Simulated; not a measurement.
# SiO2 (P3_121): V_Si-H, q = +1, part 2 of 2

One charge state (+1) of a complex in SiO2 (P3_121), run in a cell of 72 host atoms with 1 Si taken out and 1 H put in.

Plane-wave PAW DFT, r2SCAN; relaxation and single points of a defect supercell at fixed charge in a uniform background.

So far. Step 2 (Relaxation, r2SCAN): Among the atoms that came to bonding distance: O13–O4 1.36 Å (from 2.65).

### Step 3. Single point

Level of this step: plane-wave PAW DFT, r2SCAN; single point of a charged defect supercell on the structure relaxed with r2SCAN; PAW set soft_1.

The relaxed structure is kept and the sampling changed to a 2×2×2 shifted mesh. This run also reports how far each state near the gap is spread.

The sampling is now a 2×2×2 shifted mesh.

Input file qp1.point/input.yaml:

```yaml
crystal:
  checkpoint: "../qp1.relax_smeared.run"
  host: checkpoint
total_charge: 1
basis:
  ecutwfc: 500
  xc_grid: 2
hamiltonian:
  xc: r2scan
  pseudopotentials: { kind: paw, paw: { folder: soft_1 } }
kpoints:
  mp_grid: { grid: [2, 2, 2], shift: [0.5, 0.5, 0.5] }
scf:
  occupations: { method: fermi_dirac, width: 0.01 }
  max_iter: 100
output:
  forces: true
  eigenvalues: true
  charged_corrections:
    epsilon: [2.49, 2.49, 2.52]
    static_epsilon: [4.64, 4.64, 4.86]
    defect_position: [0.265514, 0.265514, 0.5]
  eigenstates: { localisation: true }
  populations: true
checkpoint:
  read: "../qp1.relax_smeared.run"
  write: "../qp1.point.run"
  compress: false
  write_wavefunctions: false
  write_every: 100000
```

Launch:

```console
$ dft run input.yaml --threads 4 --pin off --max-ram 15073MiB --backend cpu --events-out ev --progress --plain --runs-dir out
```

Numbers of over 12 decimals in the logs are rounded to 6 here.

Output:

```text
[...]
crystal.checkpoint: the structure is that of <dir>, a `relax` run, at its step 23: its result, under r2scan at a charge of 1 e; 72 atoms read, 0 with a starting moment; crystal.structure_sha256 for this input is
[...]
Crystal: 72 atoms, lattice volume = 908.797 Å³
Basis set: ecut = 500 eV, 23025 PW (Γ), exchange–correlation on 144×144×160 points (8 copies of the dense FFT grid, shifted against one another)
Bands: 262, of which v1, the nominal top of the filled ones, is band 190 counted from 1 (189 counted from 0)
Symmetry: 1 space group operations
[...]
k-points: 4 of 8 (time reversal used)
[...]
Stability of the state it starts from, as read at its close in the unpolarized treatment: not read negative (Ritz values of 1 − χ₀K, real part plus size of imaginary part, from 1.0 to 1.0, by its mixing steps under no symmetry)
[...]
SCF iter   9: F=-42088.291207 eV  HF=-42088.291207 eV  |F-HF|=5.42e-8  |Δ(HF+E_count)|=   3.59e-8  Δρ=1.98e-6  dr2=6.06e-8  dr2_τ=1.54e-9  ethr=2.63e-11  ⟨swp⟩=8.5  Hψ=4243  notcnv=0
SCF 1 converged in 9 iterations: F = -42088.291207 eV  dr2 = 6.06e-8
[...]
SCF converged after 9 iterations
Free energy (F): -42088.291207 eV
[...]
Internal energy: -42088.289310 eV  (E = F + TS)
E sigma→0 (E₀):  -42088.290258 eV
Entropy (-TS):   -0.001897 eV (-0.026 meV/atom)
Fermi energy:    2.004001 eV
[...]
--- Forces (eV/Å), atoms counted from 1 ---
  atom   1  Si     0.00311437     0.00281733     0.01244307
  atom   2  Si     0.01374434     0.01702302    -0.00439206
  [... 1 atom left out ...]
  atom   4  O      0.00979438    -0.01739615     0.01517124
  [... 4 atoms left out ...]
  atom   9  O     -0.00128016     0.00150281     0.00939886
  [... 1 atom left out ...]
  atom  11  Si    -0.01863453    -0.01166802     0.00772451
  [... 1 atom left out ...]
  atom  13  O      0.00323754     0.00424536     0.00280068
  atom  14  O      0.00051704     0.00948434     0.00286281
  atom  15  O     -0.01015394     0.00057992    -0.02051859
  [... 13 atoms left out ...]
  atom  29  Si     0.00390664    -0.00619690     0.00829881
  [... 7 atoms left out ...]
  atom  37  Si    -0.02402859    -0.00199011    -0.01199727
  [... 34 atoms left out ...]
  atom  72  H      0.00805891     0.00117928    -0.00120102
  max |Σ_I F_I| component: 1.44e-3 eV/Å
[...]
F Makov-Payne    = n/a  (the rows are of the electrons' constant alone; dft place-levels tells what screens the charge)
[...]
--- Band table (eV) ---
[...]
[... further k-points left out ...]
--- Löwdin populations: 72 sites ---
  site symbol       q [e]
     0     Si      2.1879
     1     Si      2.1900
  [... 1 atom left out ...]
     3      O      6.1520
  [... 4 atoms left out ...]
     8      O      6.6903
  [... 1 atom left out ...]
    10     Si      2.2123
  [... 1 atom left out ...]
    12      O      6.2092
    13      O      6.7675
    14      O      6.5449
  [... 13 atoms left out ...]
    28     Si      2.1936
  [... 7 atoms left out ...]
    36     Si      2.2024
  [... 34 atoms left out ...]
    71      H      0.5937
  spilling = 0.013343 (of n_electrons = 380.000000)
```

The job ended after 92 s (4 threads of Arm Neoverse V2, shared host; peak memory 5.4 GiB).

Under r2SCAN at a 2×2×2 shifted mesh the largest force component on this structure is 0.05 eV/Å.

From eigenstates.tsv, first k-point; energies on the run's zero. The participation number counts the atoms that a state is spread over, of 72; bands count from 0.

```tsv
spin	band	energy (eV)	occupation	participation	largest share on	share
both	184	1.706	2.00	37.7	O57	0.06
both	185	1.752	2.00	38.7	O57	0.05
both	186	1.761	2.00	36.8	O39	0.06
both	187	1.830	2.00	29.6	O40	0.06
both	188	1.857	2.00	24.0	O30	0.09
both	189	1.951	1.99	7.6	O9	0.31
both	190	2.054	0.01	5.9	O15	0.32
both	191	7.324	0.00	4.5	O4	0.33
both	192	9.279	0.00	64.4	O4	0.03
both	193	9.716	0.00	39.1	O43	0.05
both	194	10.009	0.00	53.9	O62	0.04
```

Under r2SCAN at the first k-point of a 2×2×2 shifted mesh, the highest filled state is spread over 8 of 72 atoms, and the lowest empty one, 0.10 eV above it, is spread over 6 of 72 atoms.

Löwdin populations of the atoms near the centre, and their excess over far atoms of the same element, which can also hold differences between inequivalent host sites (the log counts sites from 0):

```tsv
atom	distance from the centre (Å)	electrons	excess
O4	1.12	6.152	-0.633
H72	1.17	0.594	-
O13	1.45	6.209	-0.575
O15	1.56	6.545	-0.240
O9	1.80	6.690	-0.094
Si29	2.92	2.194	0.002
Si2	2.93	2.190	-0.002
Si11	3.07	2.212	0.021
```

### Step 4. Summary of results

```yaml
charge: +1
total_moment: none, the run has no spin polarisation
energy_gained_in_the_first_finished_relaxation_of_this_state_as_set_up: 4.68 eV, from the start as set up
largest_displacement_from_the_places_given_at_the_start: 0.87 Å
atoms_nearest_to_the_centre: O 1.12, H 1.17, O 1.45, O 1.56, O 1.80, Si 2.92, Si 2.93 Å
highest_filled_state_at_the_first_k_point: spread over 8 of 72 atoms
lowest_empty_state_at_the_first_k_point: 0.10 eV above it, spread over 6 of 72 atoms
```

At charge +1 the cell relaxes by 4.68 eV from its start (a figure that depends in part on that start) in its first finished relaxation; after the last one (r2SCAN) atoms stand up to 0.87 Å from the places given at the start; at the first k-point the highest filled state is spread over 8 of 72 atoms and the lowest empty one lies 0.10 eV above it. The energy fell by 4.679 eV from the randomly displaced start; against the sites as typed, O4 ends farthest off, by 0.87 Å, once the mean shift is taken out. Fixed occupations did not converge here, and a width of 0.01 eV did. Keep in mind: r2SCAN makes the gap too small and tends to spread out bound carriers.

[Logs are printed without paths, hosts, clocks, repeated set-up lines and the standing remarks that a program may print on its own settings, such as how far it seeks lower states.]

[Hosts, paths, dates, database ids (printed as entryN), source tags and the programs' standing remarks are cut or masked in the printed files.]

[A defect's name tells the site on which it was built; relaxed atoms can leave that site.]

[For some hosts the program warned that the k-mesh of the response run may be too coarse for force constants and the static dielectric constant; such warnings are not shown here.]
